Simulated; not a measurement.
## Cost against accuracy in the optics of PbO2 (model structure)

Aim: to see which settings the spectrum of PbO2 (model structure) depends on, and what each costs. The cell was made here by substitution or stacking, whether or not such a phase is known.

Main program and level: unnamed code; DFT, PBE, plane-wave PAW, default files, scalar-relativistic, independent-particle optical response without local fields.

## Step 1: Starting point

The cell holds 3 atoms: 1 Pb and 2 O. Cell: a = 3.309 Å, b = 3.309 Å, c = 27.956 Å, α = 90.0°, β = 90.0°, γ = 60.0°. All Sn replaced by Pb in a single layer of SnO2. Vacuum lies along c. The height across the vacuum is the one that the program set for its solve, not the one typed.

## Step 2: Relaxation

The structure was built or cut out here, so it is relaxed before any spectrum is computed.

This step: DFT, PBE, plane-wave PAW, default files, scalar-relativistic, relaxation.

Contents of input.yaml:

```yaml
crystal:
  lattice:
    - [3.30937203, 0.0, 0.0]
    - [1.65468602, 2.86600025, 0.0]
    - [0.0, 0.0, 18.03074667]
  atoms:
    - { symbol: Pb, position: [0.33333333, 0.33333333, 0.5] }
    - { symbol: O, position: [0.0, 0.0, 0.44237743] }
    - { symbol: O, position: [0.66666667, 0.66666667, 0.55762257] }
  periodic: [true, true, false]
kpoints:
  mp_grid: { grid: [9, 9, 1] }
scf:
  occupations: { method: fermi_dirac, width: 0.05 }
hamiltonian:
  xc: pbe
  pseudopotentials: { kind: paw }
output:
  forces: true
  stress: true
relax:
  f_tol: 0.02
  max_steps: 50
  cell: {}
```

Started as:

```console
$ dft run input.yaml --threads 4 --pin off --max-ram 8192MiB --backend cpu --events-out ev --progress --plain --runs-dir out
```

Numbers of over 12 decimals in the logs are rounded to 6 here.

What it wrote:

```text
[...]
F+E_penalty+E_count = -13038.43638693 eV   max|allowed force component| = 4.333e-4 eV/Å   (the final SCF, on the basis selected at the relaxed cell)
  cell:  # Å, volume = 282.0617 Å³
    - [3.413264, -2.9773757958471755e-9, 0]
    - [1.706632, 2.955973, 0]
    - [0, 0, 27.955912]
  atoms:
    - { symbol: Pb, position: [0.333333, 0.333333, 0.322485] }
    - { symbol: O, position: [0, 0, 0.284500] }
    - { symbol: O, position: [0.666667, 0.666667, 0.360471] }
[key lines of the parts left out:]
SCF converged after 5 iterations
Free energy (F): -13038.436387 eV
Fermi energy:    -7.360127 eV
P = ½ c Tr σ = 0.0257 N/m
```

Elapsed: 8.5 s, on 4 threads of Intel Xeon Platinum 8488C (Sapphire Rapids), shared host; peak memory 0.6 GiB; 21 s of CPU time.

With the open boundary the program solves in a cell lengthened to 28.0 Å along the normal; volumes below are of that cell.

The steps of the relaxation:

| step | energy less that of the first step (eV) | largest force component (eV/Å) | volume (Å³) |
| --- | --- | --- | --- |
| 1 | 0.0000 | 0.8318 | 265.15 |
| 2 | -0.1234 | 0.0344 | 279.37 |
| 3 | -0.1233 | 0.0231 | 281.22 |
| 4 | -0.1234 | 0.0027 | 281.12 |
| 5* | -0.1357 | 0.0016 | 281.12 |
| 6 | -0.1354 | 0.0004 | 282.06 |
| 7* | -0.1359 | 0.0004 | 282.06 |

Relaxation steps marked * repeat the geometry before them on a plane-wave basis chosen anew for their cell, so energy and pressure can jump there.

Forces are held to the 12 operations that the run works with; a distortion that breaks them can't arise in this run.

| cell as run | before | after | change |
| --- | --- | --- | --- |
| a (Å) | 3.309 | 3.413 | +3.1 % |
| b (Å) | 3.309 | 3.413 | +3.1 % |

The atoms that moved most (Å, along periodic axes as changes of fractional coordinates times the final cell, across vacuum about the mean position):

| atom | dx | dy | dz | length |
| --- | --- | --- | --- | --- |
| O3 | 0.000 | 0.000 | 0.023 | 0.023 |
| O2 | 0.000 | 0.000 | -0.023 | 0.023 |

Final coordinates:

```
Pb O
1.0
     3.41326    0.00000    0.00000
     1.70663    2.95597    0.00000
     0.00000    0.00000   27.95591
Pb O
1 2
Cartesian
  1.7066 0.9853 9.0154
  0.0000 0.0000 7.9534
  3.4133 1.9706 10.0773
```

The relaxation ends with a largest force component of 4.3e-4 eV/Å.

## Step 3: Spectrum

The spectrum is a sum over vertical transitions between filled and empty bands at the fixed density, so many empty bands are needed.

This step: DFT, PBE, plane-wave PAW, default files, scalar-relativistic, independent-particle optical response without local fields.

Contents of input.yaml:

```yaml
crystal:
  lattice:
    - [3.4132639558, -3.0e-09, 0.0]
    - [1.7066319805, 2.9559732941, 0.0]
    - [0.0, 0.0, 17.12]
  atoms:
    - { symbol: Pb, position: [0.3333333333, 0.3333333333, 0.5] }
    - { symbol: O, position: [0.0, 0.0, 0.4379714786] }
    - { symbol: O, position: [0.6666666667, 0.6666666667, 0.5620285214] }
kpoints:
  mp_grid: { grid: [9, 9, 1] }
scf:
  occupations: { method: fixed }
hamiltonian:
  xc: pbe
  pseudopotentials: { kind: paw }
output:
  optics:
    e_range: [0, 10]
    de: 0.05
    sigma: 0.1
    nscf_kmesh: { grid: [18, 18, 1] }
    bands: { spectra_wanted_up_to: 10 }
```

What it wrote:

```text
[...]
Crystal: 3 atoms, lattice volume = 172.733 Å³
Basis set: ecut = 420 eV, 3381 PW (Γ)
Bands: 17, of which v1, the nominal top of the filled ones, is band 13 counted from 1 (12 counted from 0)
[...]
k-points: 12 of 81
[...]
SCF 1 converged in 9 iterations: F = -13038.436450 eV  dr2 = 1.36e-12
[...]
SCF converged after 9 iterations
Free energy (F): -13038.436450 eV
[...]
Fermi energy:    -4.210706 eV
[...]
(head of the table of spectra)
# eps_inf(xx yy zz) = 2.603700 2.603700 2.090568
# eps_inf_bands = all
# eps_inf_summed_bands(xx yy zz) = 2.495630 2.495630 1.973104
# eps_inf_completed(xx yy zz) = 2.603700 2.603700 2.090568
# k_sum = mesh_cells
# eps2_relative_error = 0.0011
# eps_inf_relative_error = 0.0041
# f_sum_n_eff(xx yy zz) = 9.300614 9.300614 8.586458 of n_electrons = 26.000000
# f_sum_n_eff_momentum_only(xx yy zz) = 8.296085 8.296085 7.400180
# n_bands = 27
# n_bands_set_by = photon_energy
# valid_up_to_ev = 14.550407
# evaluated_top_ev = 36.050000
# all_electron_strengths = true
# band_completion = completed
# lanczos_steps = 11
# wanted_up_to_ev = 10.000000
# change_inside_cells = 0.0012 (estimated)
```

Elapsed: 8.6 s, on 4 threads; peak memory 0.79 GiB; 32 s of CPU time.

Numbers from this step:

- static polarisability along x: 2.185 Å
- onset (0.5 % absorbance, or the direct gap if higher): 2.132 eV
- strongest absorbance peak: 6.833 eV
- peak absorbance: 20.78 %
- least direct gap on the mesh: 1.626 eV
- bands summed: 27
- spectra valid up to: 14.55 eV
- program's estimate of the k-sum error in Im epsilon: 0.11 %
- electrons in the f-sum: 9.301

The absorbance of the free sheet, E ∥ x or y has structure finer than the step of the table below, so its rows give means over 0.25 eV, whole bins alone (the curve runs from 0 to 10 eV). Peaks (eV: height): 5.750: 13.3, 6.850: 20.7.

Absorbance of the free sheet, E ∥ x or y against photon energy; means over each step:

| photon energy (eV) | absorbance of the free sheet, E ∥ x or y (%) |
| --- | --- |
| 1.25 | 0 |
| 1.50 | 0.0108 |
| 1.75 | 0.172 |
| 2.00 | 0.379 |
| 2.25 | 0.755 |
| 2.50 | 3.18 |
| 2.75 | 4.08 |
| 3.00 | 4.11 |
| 3.25 | 4.25 |
| 3.50 | 3.88 |
| 3.75 | 3.50 |
| 4.00 | 3.54 |
| 4.25 | 4.12 |
| 4.50 | 4.15 |
| 4.75 | 4.03 |
| 5.00 | 4.37 |
| 5.25 | 5.16 |
| 5.50 | 8.04 |
| 5.75 | 12.4 |
| 6.00 | 9.98 |
| 6.25 | 8.86 |
| 6.50 | 9.96 |
| 6.75 | 17.6 |
| 7.00 | 14.1 |
| 7.25 | 7.40 |
| 7.50 | 4.87 |
| 7.75 | 3.56 |
| 8.00 | 3.00 |
| 8.25 | 3.99 |
| 8.50 | 2.94 |
| 8.75 | 2.72 |
| 9.00 | 2.93 |
| 9.25 | 2.98 |
| 9.50 | 2.32 |
| 9.75 | 3.15 |

## Step 4: Functional r2SCAN

Against step 3, at the same geometry, the functional and the cutoff change.

One rung up from the GGA: a meta-GGA.

This step: DFT, r2SCAN, plane-wave PAW, default files, scalar-relativistic, independent-particle optical response without local fields.

input.yaml, as its differences from that of step 3:

```diff
@@ -14,3 +14,3 @@
 hamiltonian:
-  xc: pbe
+  xc: r2scan
   pseudopotentials: { kind: paw }
```

Total energies of two functionals don't compare. The cutoff isn't typed and follows the default for these files.

What it wrote:

```text
[...]
Crystal: 3 atoms, lattice volume = 172.733 Å³
Basis set: ecut = 500 eV, 4395 PW (Γ), exchange–correlation on 100×100×500 points (64 copies of the dense FFT grid, shifted against one another)
Bands: 17, of which v1, the nominal top of the filled ones, is band 13 counted from 1 (12 counted from 0)
[...]
k-points: 12 of 81
[...]
SCF 1 converged in 10 iterations: F = -13055.176652 eV  dr2 = 6.53e-12
[...]
SCF converged after 10 iterations
Free energy (F): -13055.176652 eV
[...]
Fermi energy:    -4.614866 eV
[...]
(head of the table of spectra)
# eps_inf(xx yy zz) = 2.424486 2.424486 1.955160
# eps_inf_bands = all
# eps_inf_summed_bands(xx yy zz) = 2.314907 2.314907 1.834009
# eps_inf_completed(xx yy zz) = 2.424486 2.424486 1.955160
# k_sum = mesh_cells
# eps2_relative_error = 0.0012
# eps_inf_relative_error = 0.0041
# f_sum_n_eff(xx yy zz) = 9.297276 9.297276 8.439892 of n_electrons = 26.000000
# f_sum_n_eff_momentum_only(xx yy zz) = 7.651185 7.651185 6.642227
# n_bands = 26
# n_bands_set_by = photon_energy
# valid_up_to_ev = 14.568314
# evaluated_top_ev = 37.400000
# all_electron_strengths = true
# band_completion = completed
# lanczos_steps = 12
# wanted_up_to_ev = 10.000000
# change_inside_cells = 0.0011 (estimated)
```

Run time: 20 s. Hardware: 4 threads; peak memory 1.1 GiB.

Numbers from this step:

* static polarisability along x: 1.941 Å
* onset (0.5 % absorbance, or the direct gap if higher): 2.400 eV
* strongest absorbance peak: 7.524 eV
* peak absorbance: 18.03 %
* least direct gap on the mesh: 1.852 eV
* bands summed: 26
* spectra valid up to: 14.57 eV
* program's estimate of the k-sum error in Im epsilon: 0.12 %
* electrons in the f-sum: 9.297

The absorbance of the free sheet has structure finer than the step of the table below, so its rows give means over 0.25 eV, whole bins alone (the curve runs from 0 to 10 eV). Peaks (eV: height): base run 5.750: 13.3, 6.850: 20.7; functional r2SCAN 6.200: 13.1, 7.150: 13.9, 7.500: 17.7.

The runs together. Table of absorbance of the free sheet by photon energy; means over each step:

| photon energy (eV) | base run (%) | functional r2SCAN (%) |
| --- | --- | --- |
| 1.25 | 0 | 0 |
| 1.50 | 0.0108 | 0 |
| 1.75 | 0.172 | 0.0149 |
| 2.00 | 0.379 | 0.181 |
| 2.25 | 0.755 | 0.372 |
| 2.50 | 3.18 | 0.727 |
| 2.75 | 4.08 | 3.15 |
| 3.00 | 4.11 | 4.04 |
| 3.25 | 4.25 | 4.04 |
| 3.50 | 3.88 | 4.13 |
| 3.75 | 3.50 | 4.14 |
| 4.00 | 3.54 | 3.68 |
| 4.25 | 4.12 | 3.49 |
| 4.50 | 4.15 | 3.72 |
| 4.75 | 4.03 | 4.33 |
| 5.00 | 4.37 | 4.10 |
| 5.25 | 5.16 | 4.22 |
| 5.50 | 8.04 | 4.73 |
| 5.75 | 12.4 | 5.76 |
| 6.00 | 9.98 | 8.92 |
| 6.25 | 8.86 | 11.9 |
| 6.50 | 9.96 | 9.18 |
| 6.75 | 17.6 | 8.66 |
| 7.00 | 14.1 | 10.5 |
| 7.25 | 7.40 | 10.9 |
| 7.50 | 4.87 | 15.1 |
| 7.75 | 3.56 | 10.2 |
| 8.00 | 3.00 | 6.26 |
| 8.25 | 3.99 | 4.37 |
| 8.50 | 2.94 | 3.32 |
| 8.75 | 2.72 | 2.91 |
| 9.00 | 2.93 | 4.14 |
| 9.25 | 2.98 | 2.82 |
| 9.50 | 2.32 | 2.88 |
| 9.75 | 3.15 | 3.79 |

The static polarisability goes from 2.18 to 1.94 Å, the least direct gap goes from 1.63 to 1.85 eV, the onset goes from 2.13 to 2.40 eV and the strongest peak goes from 6.83 to 7.52 eV, at 2.3 times the base run's time.

## Step 5: What came out

```json
{
 "static polarisability along x": "2.18 Å",
 "onset (0.5 % absorbance, or the direct gap if higher)": "2.13 eV",
 "strongest absorbance peak": "6.83 eV",
 "peak absorbance": "20.8 %"
}
```

**Reading.** The static polarisability moves in “functional r2SCAN” (-11 %). The absorbance passes 0.5 % only at 2.13 eV, 0.51 eV above the least direct gap: the lowest transitions are weak or forbidden for this polarisation, or few states take part. Excitons and phonon-assisted transitions are missing, and so are local fields; PBE gaps are as a rule too small, which pulls the onset down and the polarisability up, while the missing spin-orbit coupling works the other way with such heavy atoms. In the base run ε includes the program's bounded estimate of what the bands above those summed add. Spin-orbit coupling is left out although heavy atoms are present. In the base run the cell is 17.1 Å high, and the in-plane polarisability is (ε − 1) times that height over 4π; a run in another cell uses its own height.

[Logs are printed without paths, hosts, clocks, repeated set-up lines and the standing remarks that a program may print on its own settings, such as how far it seeks lower states.]

[Hosts, paths, dates, database ids (printed as entryN), source tags and the programs' standing remarks are cut or masked in the printed files.]
